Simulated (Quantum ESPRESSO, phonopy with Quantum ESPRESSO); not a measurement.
# SiC (Moissanite 3C): linear response and finite displacements, part 3 of 4

Aim: phonons of SiC (Moissanite 3C) by perturbation theory and by displaced supercells.

Quantum ESPRESSO 7.5; DFT LDA, scalar-relativistic, plane waves, PseudoDojo norm-conserving pseudopotentials.

So far, highest frequency (cm⁻¹): step 7 (interpolated phonon bands) 973. The relaxed cell has a = 4.326 Å (conventional setting).

### 8. Sums over the zone

Sums over the zone need many more wavevectors than were solved, so the interpolation is sampled on a dense mesh.

Contents of matdyn.in:

```
&input
   asr = 'simple'
   flfrc = 'x.fc'
   dos = .true.
   fldos = 'x.dos'
   nk1 = 18
   nk2 = 18
   nk3 = 18
   deltaE = 1.0
/
```

Run with:

```console
matdyn.x -in matdyn.in > matdyn.out
```

Numbers of over 12 decimals in the logs are rounded to 6 here.

Output:

```text
[banner, memory and clock lines left out]
Program MATDYN v.7.5

 mass for atomic type   1 not given; uses mass from file x.fc
 mass for atomic type   2 not given; uses mass from file x.fc
```

Elapsed: 13 s, on 1 thread of Arm Neoverse V1, shared host.

Numbers from this step:

| Item | Value |
| --- | --- |
| share of modes beyond 3i cm⁻¹ on the dense interpolated mesh | 0 |

The phonon density of states has structure finer than the step of the table below, so its rows give means over 25 cm⁻¹, whole bins alone (the curve runs from 0 to 972 cm⁻¹). Peaks (cm⁻¹: height): total 774.0: 0.114, 816.0: 0.0220; C 774.0: 0.0906, 816.0: 0.0197; Si 360.0: 0.00891, 558.0: 0.0118, 774.0: 0.0231, 786.0: 0.0207.

Tetrahedra. Phonon density of states against wavenumber; means over each step; values in 1/cm⁻¹/cell:

```tsv
wavenumber (cm⁻¹)	total	C	Si
25	1.5e-5	4.2e-6	1.1e-5
50	1.1e-4	3.1e-5	7.4e-5
75	2.8e-4	8.1e-5	1.9e-4
100	5.9e-4	1.7e-4	4.1e-4
125	9.4e-4	2.7e-4	6.7e-4
150	0.00141	4.0e-4	0.00100
175	0.00206	5.8e-4	0.00148
200	0.00293	8.1e-4	0.00213
225	0.00418	0.00111	0.00307
250	0.00645	0.00165	0.00479
275	0.00937	0.00231	0.00706
300	0.00990	0.00230	0.00760
325	0.0104	0.00224	0.00811
350	0.0108	0.00214	0.00865
375	0.00837	0.00158	0.00679
400	0.00579	0.00112	0.00467
425	0.00583	0.00110	0.00473
450	0.00607	0.00112	0.00495
475	0.00420	7.9e-4	0.00341
500	0.00273	5.2e-4	0.00221
525	0.00421	6.4e-4	0.00357
550	0.00971	7.8e-4	0.00892
575	0.00933	5.5e-4	0.00878
600	0.00380	1.6e-4	0.00364
625	6.2e-4	1.8e-5	6.0e-4
650	0	0	0
675	0	0	0
700	0	0	0
725	0	0	0
750	2.2e-4	1.9e-4	3.8e-5
775	0.0662	0.0525	0.0137
800	0.0162	0.0125	0.00369
825	0.0154	0.0142	0.00125
850	0.00827	0.00743	8.4e-4
875	0.00514	0.00428	8.6e-4
900	0.00385	0.00302	8.3e-4
925	0.00288	0.00216	7.3e-4
950	0.00187	0.00135	5.2e-4
```

### 9. Modes with the sum rule

A rigid shift of the crystal must cost nothing, but grids and finite bases break this; the acoustic sum rule is imposed before the matrix is diagonalised again. With Born charges the intensities follow, and the static dielectric tensor.

Contents of dynmat.in:

```
&input
   fildyn = 'x.dyn1'
   asr = 'simple'
   fileig = 'dynmat.eig'
   lperm = .true.
/
```

Run with:

```console
dynmat.x -in dynmat.in > dynmat.out
```

Output:

```text
[banner, memory and clock lines left out]
Program DYNMAT v.7.5

     Reading Dynamical Matrix from file x.dyn1
     ...Force constants read
     ...epsilon and Z* read
     A direction for q was not specified:TO-LO splitting will be absent

     Polarizability (A^3 units)
     multiply by 0.336784 for Clausius-Mossotti correction
         9.512400   -0.000000   -0.000000
        -0.000000    9.512400   -0.000000
         0.000000   -0.000000    9.512400

     IR activities are in (D/A)^2/amu units

# mode   [cm-1]    [THz]      IR
    1     -0.00   -0.0000    0.0000
    2      0.00    0.0000    0.0000
    3      0.00    0.0000    0.0000
    4    798.12   23.9270   20.3474
    5    798.12   23.9270   20.3474
    6    798.12   23.9270   20.3474

Electronic dielectric permittivity tensor (relative, adimensional)
         6.907788   -0.000000   -0.000000
        -0.000000    6.907788   -0.000000
         0.000000   -0.000000    6.907788

 ... with zone-center polar mode contributions
        10.274850   -0.000000   -0.000000
        -0.000000   10.274850   -0.000000
        -0.000000   -0.000000   10.274850
```

Wall time 0.45 s (1 thread).

This step gave:

| Property | Result |
| --- | --- |
| mean static dielectric constant | 10.27 |

Unit eigenvectors of the mass-weighted matrix after the sum rule; no LO-TO term. The modes at Γ (shares of kinetic energy by element, %):

```tsv
mode	frequency (cm⁻¹)	symmetry	Si %	C %
1	0.0	acoustic	70	30
2	0.0	acoustic	70	30
3	0.0	acoustic	70	30
4	798.1	T2	30	70
5	798.1	T2	30	70
6	798.1	T2	30	70
```

Displacements in mode 5 (798.1 cm⁻¹), the largest set to 1:
```
Si1 -0.43  0.00  0.00
C2   1.00  0.00  0.00
```

Degenerate modes summed, no LO-TO term. Infrared lines, with heights relative to the strongest:

```tsv
position (cm⁻¹)	lines merged	label	IR intensity, relative
798	3	T2	100
```

Static dielectric tensor (ions relaxed, fixed cell):

```
10.27  0.00  0.00
 0.00 10.27  0.00
 0.00  0.00 10.27
```

The rule moves no optical mode by more than 0.1 cm⁻¹.

### 10. Sum rules set otherwise (asr no)

Without the rule the raw error of the acoustic modes shows.

Contents of dynmat.in:

```
&input
   fildyn = 'x.dyn1'
   asr = 'no'
   fileig = 'dynmat.eig'
   lperm = .true.
/
```

Run with:

```console
dynmat.x -in dynmat.in > dynmat.out
```

Output:

```text
[banner, memory and clock lines left out]
Program DYNMAT v.7.5

     Reading Dynamical Matrix from file x.dyn1
     ...Force constants read
     ...epsilon and Z* read
     A direction for q was not specified:TO-LO splitting will be absent

     Polarizability (A^3 units)
     multiply by 0.336784 for Clausius-Mossotti correction
         9.512400   -0.000000   -0.000000
        -0.000000    9.512400   -0.000000
         0.000000   -0.000000    9.512400

     IR activities are in (D/A)^2/amu units

# mode   [cm-1]    [THz]      IR
    1      1.01    0.0303    0.0000
    2      1.01    0.0303    0.0000
    3      1.01    0.0303    0.0000
    4    798.12   23.9271   20.3695
    5    798.12   23.9271   20.3695
    6    798.12   23.9271   20.3695

Electronic dielectric permittivity tensor (relative, adimensional)
         6.907788   -0.000000   -0.000000
        -0.000000    6.907788   -0.000000
         0.000000   -0.000000    6.907788

 ... with zone-center polar mode contributions
        10.278487    0.000000   -0.000000
         0.000000   10.278487    0.000000
        -0.000000    0.000000   10.278487
```

The job ended after 0.45 s (1 thread).

This step gave:

* mean static dielectric constant: 10.28

Zone-centre frequencies as printed; negative means imaginary. Modes:

```tsv
mode	frequency (cm⁻¹)
1	1.01
2	1.01
3	1.01
4	798.1
5	798.1
6	798.1
```

Against the first rule no mode moves by more than 1.1 cm⁻¹.

### 11. Sum rules set otherwise: a sum rule for molecules or wires on a crystal

This rule also removes rotations, which suits molecules and not a crystal; it is tried to see the harm.

Contents of dynmat.in:

```
&input
   fildyn = 'x.dyn1'
   asr = 'zero-dim'
   fileig = 'dynmat.eig'
   lperm = .true.
/
```

Run with:

```console
dynmat.x -in dynmat.in > dynmat.out
```

Output:

```text
[banners, grids, parts of the stress and lines that vanish by symmetry left out]
[banner, memory and clock lines left out]
Program DYNMAT v.7.5

     Reading Dynamical Matrix from file x.dyn1
     ...Force constants read
     ...epsilon and Z* read
     Acoustic Sum Rule: || Z*(ASR) - Z*(orig)|| =    5.447876E+00
     Acoustic Sum Rule: ||dyn(ASR) - dyn(orig)||=    1.147245E+00
     A direction for q was not specified:TO-LO splitting will be absent

     Polarizability (A^3 units)
     multiply by 0.336784 for Clausius-Mossotti correction
         9.512400   -0.000000   -0.000000
        -0.000000    9.512400   -0.000000
[...]
IR activities are in (D/A)^2/amu units

# mode   [cm-1]    [THz]      IR
    1     -0.00   -0.0000    0.0000
    2     -0.00   -0.0000    0.0000
    3      0.00    0.0000    0.0000
    4      0.00    0.0000    0.0000
    5      0.00    0.0000    0.0000
    6    798.12   23.9271   20.3474

Electronic dielectric permittivity tensor (relative, adimensional)
[...]
... with zone-center polar mode contributions
[...]
-1.122352    8.030140    1.122352
        -1.122352    1.122352    8.030140
```

Elapsed: 0.45 s, on 1 thread.

The program raised no error, yet the settings are not those of a careful run.

The fault: a sum rule for molecules or wires on a crystal; 2 optical modes are projected out to zero frequency, as if they were rotations, and the static dielectric tensor is spoilt.

For a crystal the rule has to be 'simple' or 'crystal'.

Zone-centre frequencies as printed; negative means imaginary. Modes:

```tsv
mode	frequency (cm⁻¹)
1	0
2	0
3	0
4	0
5	0
6	798.1
```

### 12. Modes along a direction of q (1 0 0)

A longitudinal polar mode sets up a macroscopic field that stiffens it; the term hangs on the direction from which q goes to zero.

Contents of dynmat.in:

```
&input
   fildyn = 'x.dyn1'
   asr = 'simple'
   fileig = 'dynmat.eig'
   q(1) = 1.0
   q(2) = 0.0
   q(3) = 0.0
/
```

Run with:

```console
dynmat.x -in dynmat.in > dynmat.out
```

Output:

```text
[banner, memory and clock lines left out]
Program DYNMAT v.7.5

     Reading Dynamical Matrix from file x.dyn1
     ...Force constants read
     ...epsilon and Z* read

     Polarizability (A^3 units)
     multiply by 0.336784 for Clausius-Mossotti correction
         9.512400   -0.000000   -0.000000
        -0.000000    9.512400   -0.000000
         0.000000   -0.000000    9.512400

     IR activities are in (D/A)^2/amu units

# mode   [cm-1]    [THz]      IR
    1      0.00    0.0000    0.0000
    2      0.00    0.0000    0.0000
    3      0.00    0.0000    0.0000
    4    798.12   23.9270   20.3474
    5    798.12   23.9270   20.3474
    6    973.39   29.1815   20.3474
```

Elapsed: 0.45 s, on 1 thread.

Numbers from this step:

* highest mode moved by the LO-TO term: 973.4 cm⁻¹

Zone-centre frequencies as printed; negative means imaginary. Modes:

```tsv
mode	frequency (cm⁻¹)
1	0
2	0
3	0
4	798.1
5	798.1
6	973.4
```

The field moves one mode, from 798 to 973 cm⁻¹; the others stay.

### 13. The dispersion under another sum rule (asr crystal)

The sum rule corrects the force constants themselves, so it can shift branches at any wavevector, low ones most.

Contents of matdyn.in:

```
&input
   asr = 'crystal'
   flfrc = 'x.fc'
   flfrq = 'x.freq'
   flvec = 'x.modes'
   q_in_band_form = .true.
   q_in_cryst_coord = .true.
/
8
  0.0000000   0.0000000   0.0000000   8  ! GAMMA
  0.0000000   0.5000000   0.5000000   8  ! X
 -0.0000000   0.6250000   0.3750000   1  ! U
 -0.3750000   0.3750000  -0.0000000   8  ! K
  0.0000000   0.0000000   0.0000000   8  ! GAMMA
 -0.0000000   0.5000000  -0.0000000   8  ! L
 -0.2500000   0.5000000   0.2500000   8  ! W
  0.0000000   0.5000000   0.5000000   1  ! X
```

Run with:

```console
matdyn.x -in matdyn.in > matdyn.out
```

Output:

```text
[banner, memory and clock lines left out]
Program MATDYN v.7.5

 mass for atomic type   1 not given; uses mass from file x.fc
 mass for atomic type   2 not given; uses mass from file x.fc
 Norm of the difference between old and new effective charges:    3.773e-17

 Norm of the difference between old and new force-constants:   2.15443e-06
```

Run time: 0.46 s. Hardware: 1 thread.

At the labelled points the branches move by no more than 0.1 cm⁻¹.

### 14. A changed mass

Force constants don't depend on the masses, so an isotope effect costs no new response.

Contents of matdyn.in:

```
&input
   asr = 'simple'
   flfrc = 'x.fc'
   flfrq = 'x.freq'
   flvec = 'x.modes'
   q_in_band_form = .true.
   q_in_cryst_coord = .true.
   amass(1) = 28.085
   amass(2) = 24.022
/
8
  0.0000000   0.0000000   0.0000000   8  ! GAMMA
  0.0000000   0.5000000   0.5000000   8  ! X
 -0.0000000   0.6250000   0.3750000   1  ! U
 -0.3750000   0.3750000  -0.0000000   8  ! K
  0.0000000   0.0000000   0.0000000   8  ! GAMMA
 -0.0000000   0.5000000  -0.0000000   8  ! L
 -0.2500000   0.5000000   0.2500000   8  ! W
  0.0000000   0.5000000   0.5000000   1  ! X
```

Run with:

```console
matdyn.x -in matdyn.in > matdyn.out
```

Output:

```text
[banner, memory and clock lines left out]
Program MATDYN v.7.5
```

Wall time 0.46 s (1 thread).

Matdyn.x, sum rule simple. Phonon branches along the path, in cm⁻¹:

```tsv
point	branch 1	branch 2	branch 3	branch 4	branch 5	branch 6
Γ	0	0	0	643	643	785
halfway	225	225	359	622	622	743
X	334	334	587	596	596	635
halfway	328	366	570	594	597	634
U	308	427	541	573	602	639
jump to K	308	427	541	573	602	639
halfway	182	277	375	628	632	716
Γ	0	0	0	643	643	785
halfway	160	160	356	631	631	740
L	231	231	595	616	617	617
halfway	278	356	559	587	614	633
W	366	409	544	551	613	631
halfway	349	368	563	578	608	632
X	334	334	587	596	596	635
```

The phonon branches as a text plot (rows in cm⁻¹):

```
    768 |*****                     *********
    736 |     ****               **         *
    703 |         *             *            **
    670 |          **         **               *
    637 |*******     ****************************   *************
    605 |       ****************                *****************
    572 |            *******                        ******  *****
    539 |          **    **                     *      ******
    507 |         *        *                   *
    474 |                   **
    441 |       **        **  **             **
    409 |                *  **                          *****
    376 |              **       *                      *  ****
    343 |     **     ***      **            *         * **   ****
    311 |         ***   ***      **                  * *
    278 |    *  **         *    *          *        * *
    245 |                   **                   *****
    212 |     **              ** ****          **
    180 |  ***                  *        **  **
    147 |                        ****       *
    114 |  **                        *     *
     82 | *                        ***  ***
     49 | *                          *  *
     16 |*                            **
         Γ           X  U|K            Γ         L        W     X
```

The top of the path falls from 973 to 785 cm⁻¹, a ratio of 0.81; a mode of that atom alone would give 0.71.

### 15. Displaced cells

Forces on all atoms of a supercell with one atom moved give a row of the force constants; symmetry keeps the number of cells small.

phonopy's generate_displacements, with the cell and distance of the script printed below, gave the displaced supercells; each was written as a pw.x input.

Contents of disp-001.in:

```
&control
   calculation = 'scf'
   prefix = 'x'
   outdir = './tmp'
   pseudo_dir = './pseudo'
   tprnfor = .true.
/
&system
   ibrav = 0
   nat = 16
   ntyp = 2
   ecutwfc = 82.0
   occupations = 'fixed'
   nbnd = 34
/
&electrons
   conv_thr = 1.0d-10
   mixing_beta = 0.7
   electron_maxstep = 100
/
ATOMIC_SPECIES
 Si     28.0850  Si.upf
 C      12.0110  C.upf
CELL_PARAMETERS angstrom
    -4.325586656    0.000000000    4.325586656
     0.000000000    4.325586656    4.325586656
    -4.325586656    4.325586656    0.000000000
ATOMIC_POSITIONS crystal
 Si     0.004904122   0.000000000   0.000000000
 Si     0.500000000   0.000000000   0.000000000
 Si     0.000000000   0.500000000   0.000000000
 Si     0.500000000   0.500000000   0.000000000
 Si     0.000000000   0.000000000   0.500000000
 Si     0.500000000   0.000000000   0.500000000
 Si     0.000000000   0.500000000   0.500000000
 Si     0.500000000   0.500000000   0.500000000
 C      0.125000000   0.125000000   0.125000000
 C      0.625000000   0.125000000   0.125000000
 C      0.125000000   0.625000000   0.125000000
 C      0.625000000   0.625000000   0.125000000
 C      0.125000000   0.125000000   0.625000000
 C      0.625000000   0.125000000   0.625000000
 C      0.125000000   0.625000000   0.625000000
 C      0.625000000   0.625000000   0.625000000
K_POINTS automatic
 5 5 5 0 0 0
```

Run with:

```console
OMP_NUM_THREADS=1 pw.x -in disp-001.in > disp-001.out
```

Output:

```text
[banners, grids, parts of the stress and lines that vanish by symmetry left out]
[banner, memory and clock lines left out]
Program PWSCF v.7.5

[...]
kinetic-energy cutoff     =      82.0000  Ry
     charge density cutoff     =     328.0000  Ry
     scf convergence threshold =      1.0E-10
[...]
Exchange-correlation= SLA  PW   NOGX NOGC
                           (   1   4   0   0   0   0   0)
[...]
2 Sym. Ops. (no inversion) found
[...]
number of k points=    39
[...]
c_bands:  1 eigenvalues not converged
     c_bands:  1 eigenvalues not converged
     c_bands:  1 eigenvalues not converged
     c_bands:  1 eigenvalues not converged
[...]
c_bands:  1 eigenvalues not converged
     c_bands:  1 eigenvalues not converged
[...]
End of self-consistent calculation
[...]
highest occupied, lowest unoccupied level (ev):     9.5550   10.8071
!    total energy              =    -165.06939041 Ry
[...]
convergence has been achieved in  14 iterations
[...]
atom    1 type  1   force =     0.02191699   -0.00110555   -0.02191699
     atom    2 type  1   force =    -0.00476254    0.00002186    0.00476254
     atom    3 type  1   force =     0.00186923    0.00249067    0.00227005
     atom    4 type  1   force =    -0.00224591   -0.00251434   -0.00191387
     atom    5 type  1   force =    -0.00227005    0.00249067   -0.00186923
     atom    6 type  1   force =     0.00191387   -0.00251434    0.00224591
     atom    7 type  1   force =     0.00024432   -0.00002040   -0.00024432
     atom    8 type  1   force =    -0.00038928    0.00001623    0.00038928
     atom    9 type  2   force =    -0.00684694    0.00498142    0.00684694
     atom   10 type  2   force =    -0.00600542   -0.00396862    0.00600542
     atom   11 type  2   force =    -0.00191995    0.00006491    0.00200725
     atom   12 type  2   force =     0.00023500   -0.00000267   -0.00024667
     atom   13 type  2   force =    -0.00200725    0.00006491    0.00191995
     atom   14 type  2   force =     0.00024667   -0.00000267   -0.00023500
     atom   15 type  2   force =     0.00001181   -0.00023112   -0.00001181
     atom   16 type  2   force =     0.00000946    0.00022904   -0.00000946
     Total force =     0.035913     Total SCF correction =     0.000004

     XML data file, charge density, pseudopotentials, collected wavefunctions
```

The job ended after 13 min (1 thread).

Numbers from this step:

```
gap on the k-mesh : 1.252 eV
```

### 16. Forces on displaced supercells

disp-002.in, as its differences from disp-001.in of step 15:

```diff
@@ -28,3 +28,3 @@
 ATOMIC_POSITIONS crystal
- Si     0.004904122   0.000000000   0.000000000
+ Si     0.000000000   0.000000000   0.000000000
  Si     0.500000000   0.000000000   0.000000000
@@ -36,3 +36,3 @@
  Si     0.500000000   0.500000000   0.500000000
- C      0.125000000   0.125000000   0.125000000
+ C      0.129904122   0.125000000   0.125000000
  C      0.625000000   0.125000000   0.125000000
```

Run with:

```console
OMP_NUM_THREADS=1 pw.x -in disp-002.in > disp-002.out
```

Output:

```text
[banners, grids, parts of the stress and lines that vanish by symmetry left out]
[banner, memory and clock lines left out]
Program PWSCF v.7.5

[...]
kinetic-energy cutoff     =      82.0000  Ry
     charge density cutoff     =     328.0000  Ry
     scf convergence threshold =      1.0E-10
[...]
Exchange-correlation= SLA  PW   NOGX NOGC
                           (   1   4   0   0   0   0   0)
[...]
2 Sym. Ops. (no inversion) found
[...]
number of k points=    39
[...]
c_bands:  1 eigenvalues not converged
     c_bands:  1 eigenvalues not converged
     c_bands:  1 eigenvalues not converged
     c_bands:  1 eigenvalues not converged
[...]
c_bands:  1 eigenvalues not converged
     c_bands:  1 eigenvalues not converged
[...]
End of self-consistent calculation
[...]
atom    3 type  1   force =    -0.00200900   -0.00007118    0.00191734
     atom    4 type  1   force =     0.00023558   -0.00001249   -0.00024442
     atom    5 type  1   force =    -0.00191734   -0.00007118    0.00200900
     atom    6 type  1   force =     0.00024442   -0.00001249   -0.00023558
     atom    7 type  1   force =     0.00001368   -0.00022555   -0.00001368
     atom    8 type  1   force =     0.00000756    0.00023331   -0.00000756
     atom    9 type  2   force =     0.01982460    0.00119407   -0.01982460
     atom   10 type  2   force =    -0.00260601   -0.00000014    0.00260601
     atom   11 type  2   force =     0.00045950    0.00149854    0.00110245
     atom   12 type  2   force =    -0.00111667   -0.00149189   -0.00046651
     atom   13 type  2   force =    -0.00110245    0.00149854   -0.00045950
     atom   14 type  2   force =     0.00046651   -0.00149189    0.00111667
     atom   15 type  2   force =     0.00038549   -0.00000656   -0.00038549
     atom   16 type  2   force =    -0.00003297    0.00000081    0.00003297
     Total force =     0.032223     Total SCF correction =     0.000004

     XML data file, charge density, pseudopotentials, collected wavefunctions


[key lines of the parts left out:]
!    total energy              =    -165.06947433 Ry
convergence has been achieved in  14 iterations
```

The job ended after 13 min (1 thread).

This step gave:

| Item | Value |
| --- | --- |
| gap on the k-mesh | 1.292 eV |

(Continued in part 4 of 4.)

[Host names and launcher messages were left out of these logs when they were recorded.]

[Logs are printed without paths, hosts, clocks, repeated set-up lines and the standing remarks that a program may print on its own settings, such as how far it seeks lower states.]

[Hosts, paths, dates, database ids (printed as entryN), source tags and the programs' standing remarks are cut or masked in the printed files.]
